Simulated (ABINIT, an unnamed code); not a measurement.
# BaSnF6 (R-3): G0W0 on several meshes in ABINIT, part 2 of 2

Aim: the GW shift of BaSnF6 (R-3) against the k mesh.

ABINIT 10.8.3; PBEsol and many-body steps on it, plane waves. Known limits of the many-body steps: not at the basis limit; exchange with frozen shells missing; no spin-orbit coupling; coarse k mesh.

So far. Step 4 (2×2×2): The gap on the mesh goes from 5.30 eV to 8.91 eV, a correction of +3.61 eV. Step 5 (Empty states on the mesh, 4×4×4 mesh, 120 bands): On this mesh the gap is 5.296 eV.

### 7. 4×4×4

This step: G0W0 on PBEsol, plane waves, norm-conserving pseudopotentials.

The input, run.abi:

```
acell 3*1.0 Angstrom
rprim 
  3.701286472037 2.136938740979 2.468737320700
  -3.701286472037 2.136938740979 2.468737320700
  0.000000000000 -4.273877481957 2.468737320700
ntypat 3
znucl 56 50 9
natom 8
typat 1 2 3 3 3 3 3 3
xred 
  0.000000000000 0.000000000000 0.000000000000
  0.500000000000 0.500000000000 0.500000000000
  0.270237980000 0.163880790000 0.569378450000
  0.569378450000 0.270237980000 0.163880790000
  0.836119210000 0.430621550000 0.729762020000
  0.430621550000 0.729762020000 0.836119210000
  0.729762020000 0.836119210000 0.430621550000
  0.163880790000 0.569378450000 0.270237980000
pp_dirpath "pseudos"
pseudos "Ba.upf, Sn.upf, F.upf"
ecut 36
ngkpt 4 4 4
nshiftk 1
shiftk 0 0 0
kptopt 1
chksymbreak 0
istwfk *1
occopt 1
irdwfk 1
optdriver 4
nband 110
gwcalctyp 0
ecutsigx 36
symsigma 1
nkptgw 2
kptgw 
  0.5000000000 0.0000000000 0.0000000000
  0.0000000000 0.0000000000 0.0000000000
bdgw 
  32 35
  31 36
ecuteps 4.2
irdscr 1
ppmodel 1
indata_prefix "in"
outdata_prefix "out"
tmpdata_prefix "tmp"
```

Launch:

```bash
OMP_NUM_THREADS=1 mpirun -n 4 abinit run.abi > log
```

Numbers of over 12 decimals in the logs are rounded to 6 here.

Output:

```text
.Version 10.8.3 of ABINIT. v10.8.2 released Aug 2026.

 Symmetries : space group R-3 (#148); Bravais hR (rhombohedral)
[... echo of the input left out ...]
== DATASET  1 ==================================================================
-   mpi_nproc: 4, omp_nthreads: 1 (-1 if OMP is not activated)

--- !DatasetInfo
iteration_state: {dtset: 1, }
dimensions: {natom: 8, nkpt: 14, mband: 110, nsppol: 1, nspinor: 1, nspden: 1, mpw: 8174, }
cutoff_energies: {ecut:  36.0, pawecutdg:  -1.0, }
electrons: {nelect:   6.60000000E+01, charge:   0.00000000E+00, occopt:   1.00000000E+00, tsmear:   1.00000000E-02, }

 SIGMA: Calculation of the GW corrections

 Based on a program developped by R.W. Godby, V. Olevano, G. Onida, and L. Reining.
 Incorporated in ABINIT by V. Olevano, G.-M. Rignanese, and M. Torrent.
.Using double precision arithmetic ; gwpc =  8

[... cell and pseudopotentials left out ...]
--------------------------------------------------------------------------------

 ==== K-mesh for the wavefunctions ====
 Number of points in the irreducible wedge :    14
[... list of points left out ...]
 Together with  6 symmetry operations and time-reversal symmetry
 yields    64 points in the full Brillouin Zone.

 ==== Q-mesh for screening function ====
 Number of points in the irreducible wedge :    14
[... list of points left out ...]
 Together with  6 symmetry operations and time-reversal symmetry
 yields    64 points in the full Brillouin Zone.

 vcoul_init : cutoff-mode = AUXILIARY_FUNCTION
 q-points for optical limit:   1
     1)      0.000010    0.000020    0.000030
 setmesh: FFT mesh size selected  =    50x   50x   50
          total number of points  =       125000

 Number of electrons calculated from density =   66.0000; Expected =   66.0000
[...]
number of omega for Sigma on real axis              0
 max omega for Sigma on real axis  [eV]           0.00
 zcut for avoiding poles [eV]                     0.10

 EPSILON^-1 parameters (SCR file):
 dimension of the eps^-1 matrix on file            335
 dimension of the eps^-1 matrix used               335
 number of plane-waves for wavefunctions          8173
 number of bands                                   110
 number of q-points in IBZ                          14
 number of frequencies                               2
 number of real frequencies                          1
 number of imag frequencies                          1

 matrix elements of self-energy operator (all in [eV])

 Perturbative Calculation

--- !SelfEnergy_ee
iteration_state: {dtset: 1, }
kpoint     : [   0.500,    0.000,    0.000, ]
spin       : 1
KS_gap     :    6.419
QP_gap     :   10.534
Delta_QP_KS:    4.115
data: !SigmaeeData |
     Band     E0 <VxcDFT>   SigX SigC(E0)      Z dSigC/dE  Sig(E)    E-E0       E
       32   0.187 -22.586 -30.578   5.722   0.799  -0.252 -24.400  -1.814  -1.627
       33   0.323 -22.681 -30.728   5.761   0.800  -0.250 -24.509  -1.829  -1.505
       34   6.742 -18.621 -13.892  -2.041   0.850  -0.176 -16.335   2.287   9.029
[...]
--- !SelfEnergy_ee
iteration_state: {dtset: 1, }
kpoint     : [   0.000,    0.000,    0.000, ]
spin       : 1
KS_gap     :    5.308
QP_gap     :    9.049
Delta_QP_KS:    3.741
data: !SigmaeeData |
     Band     E0 <VxcDFT>   SigX SigC(E0)      Z dSigC/dE  Sig(E)    E-E0       E
[...]
35  10.112 -12.039  -6.821  -2.874   0.871  -0.148  -9.996   2.043  12.155
       36  10.112 -12.039  -6.821  -2.874   0.871  -0.148  -9.996   2.043  12.155

== END DATASET(S) ==============================================================
================================================================================

 -outvars: echo values of variables after computation  --------
           etotal      0.0000000000E+00
            nband         110
             nkpt          14
          spgroup         148
 [... the other variables as echoed above ...]

 Calculation completed.
```

Numbers from this step:

```yaml
g0w0_gap_on_the_points_computed: 8.995 eV
starting_gap_on_the_mesh: 5.296 eV
k_of_the_valence_top: 0.5, 0, 0
k_of_the_conduction_bottom: 0, 0, 0
z_at_the_valence_top: 0.8
z_at_the_conduction_bottom: 0.864
least_direct_g0w0_gap_on_the_computed_points: 9.029 eV
```

Against G0W0 in ABINIT (2×2×2 mesh, 110 bands, screening to 114.3 eV, Godby-Needs plasmon pole), the gap moves by +0.087 eV.

### 8. The runs together

```csv
run,mesh,bands,screening cutoff (eV),DFT gap (eV),gap on the mesh (eV),direct (eV),ε∞ used
2×2×2,2×2×2,110,114.3,5.296,8.908,8.947,2.42
4×4×4,4×4×4,110,114.3,5.296,8.995,9.029,2.41
```

### 9. What came out

```yaml
2x2x2: 8.908 eV
4x4x4: 8.995 eV
known_limits: not at the basis limit; exchange with frozen shells missing; no spin-orbit coupling; coarse k mesh
```

In words: 4×4×4: +0.087 eV against 2×2×2. Bands and cutoff are finite, so the gap is not at the basis limit. The miss can reach some tenths of an eV and take either sign; the mesh is an error of its own. In the G0W0 runs levels were corrected at 2 k points alone, so a gap called «on the mesh» is the least over those, and an edge elsewhere would be missed. The 2×2×2 mesh is coarse for this cell, which bears on the long-range parts of exchange and screening. The norm-conserving file of at least one element keeps a d shell over frozen s and p shells of the same row. Exchange with those shells is missing from the self-energy, an error of 0.3 to 0.9 eV in cases checked, whose sign depends on which edge lies on those atoms. The many-body steps are scalar-relativistic: spin-orbit coupling is not in them.

[Paths, hosts, dates, memory and timing lines, banners, echoed tables and standing remarks are left out of the program output.]

[Logs are printed without paths, hosts, clocks, repeated set-up lines and the standing remarks that a program may print on its own settings, such as how far it seeks lower states.]

[Runs of the session that timed out or met a known fault of the program may be left out.]

[Hosts, paths, dates, database ids (printed as entryN), source tags and the programs' standing remarks are cut or masked in the printed files.]

[G0W0 gaps are taken among the corrected bands and points alone; a level outside them can change the order at an edge.]

[Where the unnamed code stands beside ABINIT at settings called matched, ABINIT's density can come from a denser mesh and the files from another edition; pairs whose starting gaps differed by over 0.03 eV were left out, so agreement reads better than it is.]
